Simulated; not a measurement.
# Zn_Si in Si3N4 (P6_3/m), charge +1

Aim: the structure, spin and electronic states of Zn_Si in Si3N4 (P6_3/m) with charge +1. The model is a cell of 126 host atoms with 1 Si taken out and 1 Zn put in.

Calculated with an electronic-structure code; plane-wave PAW DFT, PBEsol; relaxation and single points of a defect supercell at fixed charge in a uniform background.

### 1. Starting point

The cell holds 126 atoms: 53 Si, 72 N and 1 Zn. Its edges and angles: a = 13.206 Å, b = 13.206 Å, c = 8.731 Å, α = 90.0°, β = 90.0°, γ = 120.0°. It derives from Si3N4 (space group P6_3/m). Nearest the centre at fractional (0.353, 0.473, 0.583): Zn44 at 0.00 Å, N62 at 1.73 Å, N113 at 1.74 Å, N71 at 1.74 Å, N67 at 1.74 Å, Si86 at 2.91 Å, Si2 at 2.91 Å, Si56 at 3.00 Å. The cell carries charge +1.

Screening for the image-charge correction: ε∞ = (4.29, 4.29, 4.37), ε0 = (8.29, 8.29, 8.25), from a response run on this crystal (DFPT, PBEsol) at that run's own cell.

The cell's shortest repeat is 8.7 Å.

The run is spin-polarised, with the moment locked to 1 μB.

### 2. Relaxation, PBEsol

Each atom starts 0.05 Å or so off its site in a random direction: a symmetric start keeps its symmetry, and would miss off-centre moves and Jahn–Teller distortions. Forces are taken at one point at (¼, ¼, ¼). The cell holds 1 electron fewer than the neutral one, with a uniform background that keeps it neutral on the whole. The electron count is odd, so at least one spin is unpaired; this run locks the moment at 1 μB.

Input file qp1_M1.relax/input.yaml:

```yaml
crystal:
  lattice:
    - [11.43668588, 6.60297367, 0.0]
    - [-11.43668588, 6.60297367, 0.0]
    - [0.0, 0.0, 2.91025578]
  atoms:
    - { symbol: Si, position: [0.01950046, 0.80655545, 0.75] }
    - { symbol: Si, position: [0.3528338, 0.47322211, 0.75] }
    - { symbol: Si, position: [0.68616713, 0.13988878, 0.75] }
    - { symbol: Si, position: [0.21294502, 0.01950046, 0.25] }
    - { symbol: Si, position: [0.54627835, 0.68616713, 0.25] }
    - { symbol: Si, position: [0.87961168, 0.3528338, 0.25] }
    - { symbol: Si, position: [0.13988878, 0.45372165, 0.25] }
    - { symbol: Si, position: [0.47322211, 0.12038832, 0.25] }
    - { symbol: Si, position: [0.80655545, 0.78705498, 0.25] }
    - { symbol: Si, position: [0.19344455, 0.21294502, 0.75] }
    - { symbol: Si, position: [0.52677789, 0.87961168, 0.75] }
    - { symbol: Si, position: [0.86011122, 0.54627835, 0.75] }
    - { symbol: Si, position: [0.12038832, 0.6471662, 0.75] }
    - { symbol: Si, position: [0.45372165, 0.31383287, 0.75] }
    - { symbol: Si, position: [0.78705498, 0.98049954, 0.75] }
    - { symbol: Si, position: [0.31383287, 0.86011122, 0.25] }
    - { symbol: Si, position: [0.6471662, 0.52677789, 0.25] }
    - { symbol: Si, position: [0.98049954, 0.19344455, 0.25] }
    - { symbol: "N", position: [0.0, 0.66666667, 0.75] }
    - { symbol: "N", position: [0.33333333, 0.33333333, 0.75] }
    - { symbol: "N", position: [0.66666667, 0.0, 0.75] }
    - { symbol: "N", position: [0.0, 0.33333333, 0.25] }
    - { symbol: "N", position: [0.33333333, 0.0, 0.25] }
    - { symbol: "N", position: [0.66666667, 0.66666667, 0.25] }
    - { symbol: "N", position: [0.21345843, 0.45653274, 0.75] }
    - { symbol: "N", position: [0.54679176, 0.12319941, 0.75] }
    - { symbol: "N", position: [0.8801251, 0.78986608, 0.75] }
    - { symbol: "N", position: [0.09025902, 0.8801251, 0.25] }
    - { symbol: "N", position: [0.42359235, 0.54679176, 0.25] }
    - { symbol: "N", position: [0.75692569, 0.21345843, 0.25] }
    - { symbol: "N", position: [0.12319941, 0.57640765, 0.25] }
    - { symbol: "N", position: [0.45653274, 0.24307431, 0.25] }
    - { symbol: "N", position: [0.78986608, 0.90974098, 0.25] }
    - { symbol: "N", position: [0.21013392, 0.09025902, 0.75] }
    - { symbol: "N", position: [0.54346726, 0.75692569, 0.75] }
    - { symbol: "N", position: [0.87680059, 0.42359235, 0.75] }
    - { symbol: "N", position: [0.1198749, 0.21013392, 0.25] }
    - { symbol: "N", position: [0.45320824, 0.87680059, 0.25] }
    - { symbol: "N", position: [0.78654157, 0.54346726, 0.25] }
    - { symbol: "N", position: [0.24307431, 0.78654157, 0.75] }
    - { symbol: "N", position: [0.57640765, 0.45320824, 0.75] }
    - { symbol: "N", position: [0.90974098, 0.1198749, 0.75] }
  supercell: [1, 1, 3]
  defects: [{ substitution: { at: 43, symbol: Zn } }]
total_charge: 1
basis:
  ecutwfc: 420
  xc_grid: 2
hamiltonian:
  xc: pbesol
  pseudopotentials: { kind: paw, paw: { folder: soft_1 }, xc_functional: pbe }
kpoints:
  mp_grid: { grid: [1, 1, 1], shift: [0.25, 0.25, 0.25] }
magnetization:
  spin_polarized: true
  initial_magnetization: 1
  spin_locking: { lock_magnetization: hard }
scf:
  occupations: { method: fixed }
  max_iter: 100
output:
  forces: true
  charged_corrections: { epsilon: [4.29, 4.29, 4.37], static_epsilon: [8.29, 8.29, 8.25] }
relax:
  f_tol: 0.02
  max_steps: 80
  random_displacement: { amplitude: 0.05, seed: 6183 }
checkpoint:
  write: "../qp1_M1.relax.run"
  compress: false
  write_wavefunctions: true
  write_every: 100000
```

The run is started by

```bash
> dft run input.yaml --threads 4 --pin off --max-ram 15073MiB --backend cpu --events-out ev --progress --plain --runs-dir out
```

Numbers of over 12 decimals in the logs are rounded to 6 here.

What it wrote:

```text
[... repeated set-up lines and file paths are left out, and long positions are rounded to six places ...]
Engine: dft, aarch64-unknown-linux-gnu
Pseudopotentials: kind: paw
Pseudopotential: Si, paw, valence charge 4, recommended cutoff 420 eV (normal), soft_1/Si.paw
Pseudopotential: N, paw, valence charge 5, recommended cutoff 420 eV (normal), soft_1/N.paw
Pseudopotential: Zn, paw, valence charge 12, recommended cutoff 420 eV (normal), soft_1/Zn.paw
Functional definition: PBEsol
  exchange = pbesol_x
  correlation = pbesol_c
Crystal: 126 atoms, lattice volume = 1318.628 Å³
Basis set: ecut = 420 eV, 25805 PW (Γ), exchange–correlation on 180×180×120 points (8 copies of the dense FFT grid, shifted against one another)
Bands: 418, of which v1, the nominal top of the filled ones, is band 292 counted from 1 (291 counted from 0)
Symmetry: 1 space group operations
k-points: 1
Non-local potential: Si, projectors of the file, l = 0: 2, l = 1: 2, l = 2: 1
Non-local potential: N, projectors of the file, l = 0: 2, l = 1: 2, l = 2: 1
Non-local potential: Zn, projectors of the file, l = 0: 2, l = 1: 2, l = 2: 3, l = 3: 1
PAW form: soft (Blöchl's): semilocal exchange-correlation on the pseudo side does not see the compensation charge
PAW frozen core: Si, regenerated for the run's functional, and the local potential with it (the file was generated under x = pbe(κ = 0.804, μ = 0.219515), c = pbe(β = 0.066725))
PAW frozen core: N, regenerated for the run's functional, and the local potential with it (the file was generated under x = pbe(κ = 0.804, μ = 0.219515), c = pbe(β = 0.066725))
PAW frozen core: Zn, regenerated for the run's functional, and the local potential with it (the file was generated under x = pbe(κ = 0.804, μ = 0.219515), c = pbe(β = 0.066725))
PAW one-centre angular grid: Si, 110 points (default); XC on 64 Gauss nodes
PAW one-centre angular grid: N, 110 points (default); XC on 64 Gauss nodes
PAW one-centre angular grid: Zn, 590 points (default); XC on 64 Gauss nodes
Initial density: superposition of atomic densities (chi_scale 0.1, normalization cell, long waves kept (reshape's long-wave potential 0.29 eV rms))
Starting moments: Σ|m| = 1 μB on 126 of 126 sites
Initial wavefunctions: pseudopotential atomic-orbital guess
Functional: x = pbesol(κ = 0.804, μ = 0.123457), c = pbesol(β = 0.046)
SCF iter   1: F=—  HF=-63718.249684 eV  |F-HF|=—  |Δ(HF+E_count)|=         —  Δρ=7.46e-2 (↑7.46e-2 ↓7.41e-2)  dr2=3.22e2  dr2_m=4.44e-2  M=1.000 μB ∫|m|=1.009 μB  β_m=0.30  ethr=3.10e-3  ⟨swp⟩=7.0  Hψ=3326  notcnv=0  defer=242
preconditioner: auto → Resta (q_TF=auto, 2.381 Å⁻¹)  ε∞=3.6  [insulator: Δε(μ)=0.058 eV  Ē_g=15.403 eV  n_scr=282 (ndim 8)  ℏωp=24.7 eV  f_vac=0.012  ε∞_Penn≈3.6]
spin=Collinear: Resta preconditioning applied to the charge; magnetization (m = ρ↑ − ρ↓) channel mixes plain (no charge-response kernel on spin).
SCF iter   2: F=—  HF=-63642.934281 eV  |F-HF|=—  |Δ(HF+E_count)|=    7.53e1  Δρ=3.88e-2 (↑3.83e-2 ↓3.88e-2)  dr2=8.03e1  dr2_m=8.97e-2  M=1.000 μB ∫|m|=1.053 μB  β_m=0.43  ethr=3.10e-3  ⟨swp⟩=3.5  Hψ=1444  notcnv=0  defer=247
SCF iter   3: F=—  HF=-63624.110734 eV  |F-HF|=—  |Δ(HF+E_count)|=    1.88e1  Δρ=2.15e-2 (↑1.88e-2 ↓2.15e-2)  dr2=3.03e1  dr2_m=1.01e-1  M=1.000 μB ∫|m|=1.388 μB  β_m=0.40  ethr=3.10e-3  ⟨swp⟩=4.0  Hψ=1193  notcnv=0  defer=247
SCF iter   4: F=—  HF=-63620.630042 eV  |F-HF|=—  |Δ(HF+E_count)|=    3.48e0  Δρ=1.52e-2 (↑1.31e-2 ↓1.52e-2)  dr2=1.03e1  dr2_m=9.39e-2  M=1.000 μB ∫|m|=1.104 μB  β_m=0.60  ethr=3.10e-3  ⟨swp⟩=3.0  Hψ=871  notcnv=0  defer=247
SCF iter   5: F=—  HF=-63621.576241 eV  |F-HF|=—  |Δ(HF+E_count)|=   9.46e-1  Δρ=1.36e-2 (↑1.25e-2 ↓1.36e-2)  dr2=1.35e1  dr2_m=5.38e-2  M=1.000 μB ∫|m|=1.094 μB  β_m=0.50  ethr=1.76e-3  ⟨swp⟩=3.5  Hψ=1184  notcnv=0  defer=248
SCF iter   6: F=—  HF=-63620.391317 eV  |F-HF|=—  |Δ(HF+E_count)|=    1.18e0  Δρ=7.71e-3 (↑6.42e-3 ↓7.71e-3)  dr2=5.15e0  dr2_m=4.27e-2  M=1.000 μB ∫|m|=1.257 μB  β_m=0.44  ethr=1.76e-3  ⟨swp⟩=2.5  Hψ=862  notcnv=0  defer=247
SCF iter   7: F=—  HF=-63620.078125 eV  |F-HF|=—  |Δ(HF+E_count)|=   3.13e-1  Δρ=6.42e-3 (↑5.81e-3 ↓6.42e-3)  dr2=3.42e0  dr2_m=1.26e-2  M=1.000 μB ∫|m|=1.125 μB  β_m=0.54  ethr=8.83e-4  ⟨swp⟩=2.0  Hψ=595  notcnv=0  defer=247
SCF iter   8: F=—  HF=-63619.824652 eV  |F-HF|=—  |Δ(HF+E_count)|=   2.53e-1  Δρ=4.65e-3 (↑3.77e-3 ↓4.65e-3)  dr2=2.13e0  dr2_m=1.93e-2  M=1.000 μB ∫|m|=1.320 μB  β_m=0.50  ethr=5.87e-4  ⟨swp⟩=2.5  Hψ=708  notcnv=0  defer=249
SCF iter   9: F=—  HF=-63619.754329 eV  |F-HF|=—  |Δ(HF+E_count)|=   7.03e-2  Δρ=3.39e-3 (↑2.44e-3 ↓3.39e-3)  dr2=8.09e-1  dr2_m=9.50e-3  M=1.000 μB ∫|m|=1.221 μB  β_m=0.50  ethr=3.65e-4  ⟨swp⟩=2.0  Hψ=595  notcnv=0  defer=249
SCF iter  10: F=—  HF=-63619.823449 eV  |F-HF|=—  |Δ(HF+E_count)|=   6.91e-2  Δρ=6.16e-3 (↑4.57e-3 ↓6.16e-3)  dr2=2.57e0  dr2_m=2.04e-2  M=1.000 μB ∫|m|=1.150 μB  β_m=0.38  ethr=1.39e-4  ⟨swp⟩=3.0  Hψ=860  notcnv=0  defer=249  recentre
SCF iter  11: F=—  HF=-63619.731330 eV  |F-HF|=—  |Δ(HF+E_count)|=   9.21e-2  Δρ=2.32e-3 (↑1.10e-3 ↓2.32e-3)  dr2=2.19e-1  dr2_m=1.14e-2  M=1.000 μB ∫|m|=1.382 μB  β_m=0.39  ethr=1.39e-4  ⟨swp⟩=2.0  Hψ=599  notcnv=0  defer=249
SCF iter  12: F=—  HF=-63619.737208 eV  |F-HF|=—  |Δ(HF+E_count)|=   5.88e-3  Δρ=3.25e-3 (↑1.32e-3 ↓3.25e-3)  dr2=1.05e-1  dr2_m=5.95e-2  M=1.000 μB ∫|m|=1.827 μB  β_m=0.23  ethr=3.75e-5  ⟨swp⟩=2.0  Hψ=932  notcnv=0  defer=249
SCF iter  13: F=—  HF=-63619.762466 eV  |F-HF|=—  |Δ(HF+E_count)|=   2.53e-2  Δρ=2.70e-3 (↑1.85e-3 ↓2.70e-3)  dr2=4.35e-2  dr2_m=5.80e-2  M=1.000 μB ∫|m|=2.049 μB  β_m=0.85  ethr=1.81e-5  ⟨swp⟩=2.0  Hψ=599  notcnv=0  defer=249
SCF iter  14: F=—  HF=-63619.804860 eV  |F-HF|=—  |Δ(HF+E_count)|=   4.24e-2  Δρ=2.53e-3 (↑1.61e-3 ↓2.53e-3)  dr2=2.45e-1  dr2_m=2.17e-2  M=1.000 μB ∫|m|=1.973 μB  β_m=0.13  ethr=7.45e-6  ⟨swp⟩=3.5  Hψ=1120  notcnv=0  defer=249  recentre
SCF iter  15: F=—  HF=-63619.784788 eV  |F-HF|=—  |Δ(HF+E_count)|=   2.01e-2  Δρ=1.99e-3 (↑1.08e-3 ↓1.99e-3)  dr2=4.57e-2  dr2_m=2.47e-2  M=1.000 μB ∫|m|=2.024 μB  β_m=0.09  ethr=7.45e-6  ⟨swp⟩=3.0  Hψ=1044  notcnv=0  defer=249
SCF iter  16: F=—  HF=-63619.809089 eV  |F-HF|=—  |Δ(HF+E_count)|=   2.43e-2  Δρ=1.22e-3 (↑7.58e-4 ↓1.22e-3)  dr2=5.91e-2  dr2_m=4.29e-3  M=1.000 μB ∫|m|=2.122 μB  β_m=0.37  ethr=7.45e-6  ⟨swp⟩=3.0  Hψ=1101  notcnv=0  defer=249
SCF iter  17: F=—  HF=-63619.810142 eV  |F-HF|=—  |Δ(HF+E_count)|=   1.05e-3  Δρ=5.24e-4 (↑5.24e-4 ↓4.70e-4)  dr2=1.49e-2  dr2_m=7.84e-4  M=1.000 μB ∫|m|=2.240 μB  β_m=0.38  ethr=7.45e-6  ⟨swp⟩=3.5  Hψ=1077  notcnv=0  defer=249
[...]
SCF iter   2: F=—  HF=-63625.379636 eV  |F-HF|=—  |Δ(HF+E_count)|=   2.42e-5  Δρ=4.69e-5 (↑4.40e-5 ↓4.69e-5)  dr2=8.15e-5  dr2_m=2.91e-6  M=1.000 μB ∫|m|=2.276 μB  β_m=0.34  ethr=3.75e-8  ⟨swp⟩=2.0  Hψ=964  notcnv=0  defer=244
SCF iter   3: F=—  HF=-63625.379154 eV  |F-HF|=—  |Δ(HF+E_count)|=   4.83e-4  Δρ=4.43e-5 (↑2.95e-5 ↓4.43e-5)  dr2=5.25e-5  dr2_m=4.33e-6  M=1.000 μB ∫|m|=2.275 μB  β_m=0.41  ethr=1.40e-8  ⟨swp⟩=2.0  Hψ=1032  notcnv=0  defer=244
SCF iter   4: F=—  HF=-63625.379148 eV  |F-HF|=—  |Δ(HF+E_count)|=   5.89e-6  Δρ=2.46e-5 (↑2.02e-5 ↓2.46e-5)  dr2=3.25e-5  dr2_m=1.29e-6  M=1.000 μB ∫|m|=2.276 μB  β_m=0.33  ethr=9.01e-9  ⟨swp⟩=2.0  Hψ=1037  notcnv=0  defer=244
SCF iter   5: F=—  HF=-63625.379145 eV  |F-HF|=—  |Δ(HF+E_count)|=   2.45e-6  Δρ=6.83e-6 (↑5.28e-6 ↓6.83e-6)  dr2=9.07e-7  dr2_m=2.00e-7  M=1.000 μB ∫|m|=2.276 μB  β_m=0.45  ethr=5.57e-9  ⟨swp⟩=2.0  Hψ=868  notcnv=0  defer=244
SCF iter   6: F=—  HF=-63625.379145 eV  |F-HF|=—  |Δ(HF+E_count)|=   8.78e-8  Δρ=4.71e-6 (↑2.62e-6 ↓4.71e-6)  dr2=4.22e-7  dr2_m=1.01e-7  M=1.000 μB ∫|m|=2.276 μB  β_m=0.53  ethr=1.56e-10  ⟨swp⟩=2.0  Hψ=1102  notcnv=0  defer=244
SCF iter   7: F=—  HF=-63625.379145 eV  |F-HF|=—  |Δ(HF+E_count)|=   6.52e-8  Δρ=3.18e-6 (↑2.82e-6 ↓3.18e-6)  dr2=4.25e-7  dr2_m=5.80e-8  M=1.000 μB ∫|m|=2.276 μB  β_m=0.49  ethr=7.23e-11  ⟨swp⟩=2.0  Hψ=1037  notcnv=0  defer=244
SCF iter   8: F=—  HF=-63625.379145 eV  |F-HF|=—  |Δ(HF+E_count)|=   1.60e-9  Δρ=2.05e-6 (↑9.58e-7 ↓2.05e-6)  dr2=1.34e-7  dr2_m=1.71e-8  M=1.000 μB ∫|m|=2.276 μB  β_m=0.47  ethr=7.23e-11  ⟨swp⟩=2.0  Hψ=1035  notcnv=0  defer=244
iter 9 did not close the SCF: its close was put off for a magnetic moment that had not settled (scf_convergence_deferred on its scf_iter line)
SCF iter   9: F=-63625.379145 eV  HF=-63625.379145 eV  |F-HF|=7.56e-9  |Δ(HF+E_count)|=   1.04e-9  Δρ=1.20e-6 (↑8.97e-7 ↓1.20e-6)  dr2=1.80e-8  dr2_m=1.08e-8  M=1.000 μB ∫|m|=2.276 μB  β_m=0.68  ethr=1.72e-11  ⟨swp⟩=3.0  Hψ=1874  notcnv=0
iter 10 did not close the SCF: its close was put off for a magnetic moment that had not settled (scf_convergence_deferred on its scf_iter line)
SCF iter  10: F=-63625.379145 eV  HF=-63625.379145 eV  |F-HF|=9.76e-9  |Δ(HF+E_count)|=   9.90e-9  Δρ=5.69e-7 (↑5.00e-7 ↓5.69e-7)  dr2=1.14e-8  dr2_m=1.37e-9  M=1.000 μB ∫|m|=2.276 μB  β_m=0.60  ethr=3.09e-12  ⟨swp⟩=1.0  Hψ=2004  notcnv=0
SCF iter  11: F=-63625.379145 eV  HF=-63625.379145 eV  |F-HF|=2.44e-9  |Δ(HF+E_count)|=  5.31e-10  Δρ=3.32e-7 (↑2.81e-7 ↓3.32e-7)  dr2=3.14e-9  dr2_m=6.67e-10  M=1.000 μB ∫|m|=2.276 μB  ethr=1.95e-12  ⟨swp⟩=1.0  Hψ=1881  notcnv=0
SCF 7 converged in 11 iterations: F = -63625.379145 eV  dr2 = 3.14e-9
relax step   7: F+E_penalty+E_count = -63625.37914538 eV  Δ(F+E_penalty+E_count) = -1.174e-4 eV  max|allowed force component| = 7.287e-3 eV/Å  Δτ_max = 0.0027 Å  (11 SCF iters, accepted)
NSCF: frozen V_eff on 1 k-points
the band table was solved once a step of the walk had ended and its energy, with any forces and stress, was formed, with the checks that follow a solve (4418 applications of the Hamiltonian). They found nothing against the state; [...]
SCF converged after 11 iterations
Stability checked in part: among states of this total moment the steps that led to this state did not find it unstable. No probe was made; neither looks for a lower state of another moment (fixed_total_moment; see scf.lower_state_search)
Magnetization: 1.0000 μB (292.0000 up, 291.0000 down)
Absolute magnetization: 2.2904 μB (∫|ρ↑−ρ↓|, with the PAW one-centre terms)
Spin contamination: 0.6263 ħ² per cell (⟨S²⟩ above its minimum at these occupations)
Per-site moments (μB) at R_I (Å): [(6.276354886244873e-5, 0.714228), (9.717090839836886e-5, 0.692368), (0.000142281, 0.712766), [... 123 left out ...]
Free energy (F): -63625.379145 eV
Harris-Foulkes:  -63625.379145 eV  (|F-HF|=2.44e-9)
Internal energy: -63625.379145 eV  (E = F + TS)
E sigma→0 (E₀):  -63625.379145 eV
Fermi energy:    7.840672 (↑ 7.830648, ↓ 7.840672) eV
--- Per-component energies (eV) ---
  E_band       = 496.639337
  E_kinetic    = 12038.565004
  E_local      = -20629.099981  (includes V_loc(G=0)·N_el)
  E_nonlocal   = 4474.688813
  E_hartree    = 7372.823630
  E_xc         = -7384.641780
  E_vxc        = -8120.335234  (∫ρ·V_xc dr)
  E_paw        = -37155.067143  (= ΣΔE_a)
  E_vpaw       = -2012.891239  (= ΣTr[D̂ρ^β])
  E_aug_tail   = 0.064222  (compensation charges beyond the density's cutoff)
  E_ewald      = -22347.205097
  E_core_change = 4.493188  (= ΣΔE_core)
  E_smearing   = -0.000000  (= −TS)
  E_closure    = -0.000000  (closes the sum)
  E_deformation_potential = 16.265656  (in the stress; not in F)
  Σ components = -63625.379145   (vs F -63625.379145, Δ=0.00e0)
--- Forces (eV/Å), atoms counted from 1 ---
  atom   1  Si    -0.00023506     0.00051748     0.00013025
  atom   2  Si     0.00144847     0.00035986     0.00039107
  [... 41 atoms left out ...]
  atom  44  Zn     0.00728750    -0.00314798    -0.00106506
  [... 7 atoms left out ...]
  atom  52  Si     0.00066636    -0.00296390     0.00021175
  [... 3 atoms left out ...]
  atom  56  Si     0.00063291    -0.00088720     0.00016719
  [... 5 atoms left out ...]
  atom  62  N      0.00049196     0.00216122    -0.00025990
  [... 4 atoms left out ...]
  atom  67  N     -0.00122946     0.00341204     0.00108818
  [... 3 atoms left out ...]
  atom  71  N     -0.00664949     0.00026478     0.00015185
  [... 14 atoms left out ...]
  atom  86  Si    -0.00163243     0.00147127    -0.00211521
  [... 2 atoms left out ...]
  atom  89  Si     0.00056699    -0.00121664     0.00202606
  [... 23 atoms left out ...]
  atom 113  N     -0.00276705    -0.00081704     0.00046065
  [... 13 atoms left out ...]
  max |Σ_I F_I| component: 1.10e-5 eV/Å
--- Charged-cell corrections in eV (Makov–Payne, q = +1.000 e, ε = [8.290, 8.290, 8.250]) ---
  F (periodic)     = -63625.379145  (uncorrected; the corrections below are reported, never added to it)
  E_corr1          = +0.218289  (monopole, q²α_M/2ε̄L, of the cell on which ε is isotropic)
  F Makov-Payne    = -63625.160856  (F + E_corr1; no measured alignment; for a localised charge, not one spread in a band: unchecked)
  no potential alignment in this run, which stands beside a crystal: run the host's input off dft write-host-input, and read the two finished runs by dft place-levels (neither reads a slab, a wire or a sheet, whose cell leaves a vacuum)
--- Band table (eV) ---
  k-point 0 ↑: bands = ["-9.8667", "-9.7190", "-9.6489", "-9.2336", [... 410 left out ...] "17.1557", "17.2018", "17.2185", "17.2388"]
  k-point 0 ↓: bands = ["-9.8620", "-9.7177", "-9.6301", "-9.2274", [... 410 left out ...] "17.1604", "17.2100", "17.2217", "17.2445"]
--- Relaxed structure (7 steps of the walk, 7 accepted, 0 SCFs on fresh bases) ---
  F+E_penalty+E_count = -63625.37914538 eV   max|allowed force component| = 7.287e-3 eV/Å
  atoms:
    - { symbol: Si, position: [0.019417, 0.806601, 0.249110] }
    - { symbol: Si, position: [0.353001, 0.475785, 0.250166] }
    [... 41 atoms left out ...]
    - { symbol: Zn, position: [0.354650, 0.475952, 0.583574] }
    [... 7 atoms left out ...]
    - { symbol: Si, position: [0.189785, 0.206380, 0.583529] }
    [... 3 atoms left out ...]
    - { symbol: Si, position: [0.457837, 0.312719, 0.583432] }
    [... 5 atoms left out ...]
    - { symbol: N, position: [0.331576, 0.320541, 0.583999] }
    [... 4 atoms left out ...]
    - { symbol: N, position: [0.198446, 0.450751, 0.583338] }
    [... 3 atoms left out ...]
    - { symbol: N, position: [0.432104, 0.553572, 0.401419] }
    [... 14 atoms left out ...]
    - { symbol: Si, position: [0.352966, 0.475791, 0.916674] }
    [... 2 atoms left out ...]
    - { symbol: Si, position: [0.550011, 0.689320, 0.752530] }
    [... 23 atoms left out ...]
    - { symbol: N, position: [0.432471, 0.553494, 0.765535] }
    [... 13 atoms left out ...]
```

It took 12 min on 4 threads of Arm Neoverse V1, shared host; peak memory 5.6 GiB.

The steps of the relaxation:

```csv
step,energy less that of the first step (eV),largest force component (eV/Å)
1,0.0000,4.1410
2,-3.4806,2.3741
3,-5.5133,0.3370
4,-5.5318,0.3403
5,-5.5692,0.0462
6,-5.5696,0.0261
7,-5.5698,0.0073
```

The atoms that moved most (Å, from the sites as typed, ahead of the random displacement, the mean shift of all atoms taken out):

```csv
atom,dx,dy,dz,length
N67,-0.105,-0.141,0.000,0.175
N113,0.026,0.100,0.135,0.170
N71,0.021,0.098,-0.134,0.167
N62,0.127,-0.099,0.005,0.161
N76,0.014,-0.092,0.000,0.093
Si52,0.034,-0.071,0.001,0.079
N119,0.004,0.065,0.018,0.067
N35,0.003,0.064,-0.017,0.066
```

The largest force component ends at 0.0073 eV/Å, within the tolerance of 0.02 eV/Å. The energy fell by 5.57 eV, counted from the randomly displaced start.

Neighbours of Zn44 at the end:

```csv
atom,distance (Å)
N113,1.891
N71,1.891
N67,1.918
N62,1.918
Si86,2.908
Si2,2.911
Si56,3.073
Si47,3.082
Si89,3.083
N83,3.101
Si52,3.108
Si91,3.115
Si49,3.116
```

(Part 1 of 2 ends here.)

[Logs are printed without paths, hosts, clocks, repeated set-up lines and the standing remarks that a program may print on its own settings, such as how far it seeks lower states.]

[Hosts, paths, dates, database ids (printed as entryN), source tags and the programs' standing remarks are cut or masked in the printed files.]

[A defect's name tells the site on which it was built; relaxed atoms can leave that site.]

[For some hosts the program warned that the k-mesh of the response run may be too coarse for force constants and the static dielectric constant; such warnings are not shown here.]
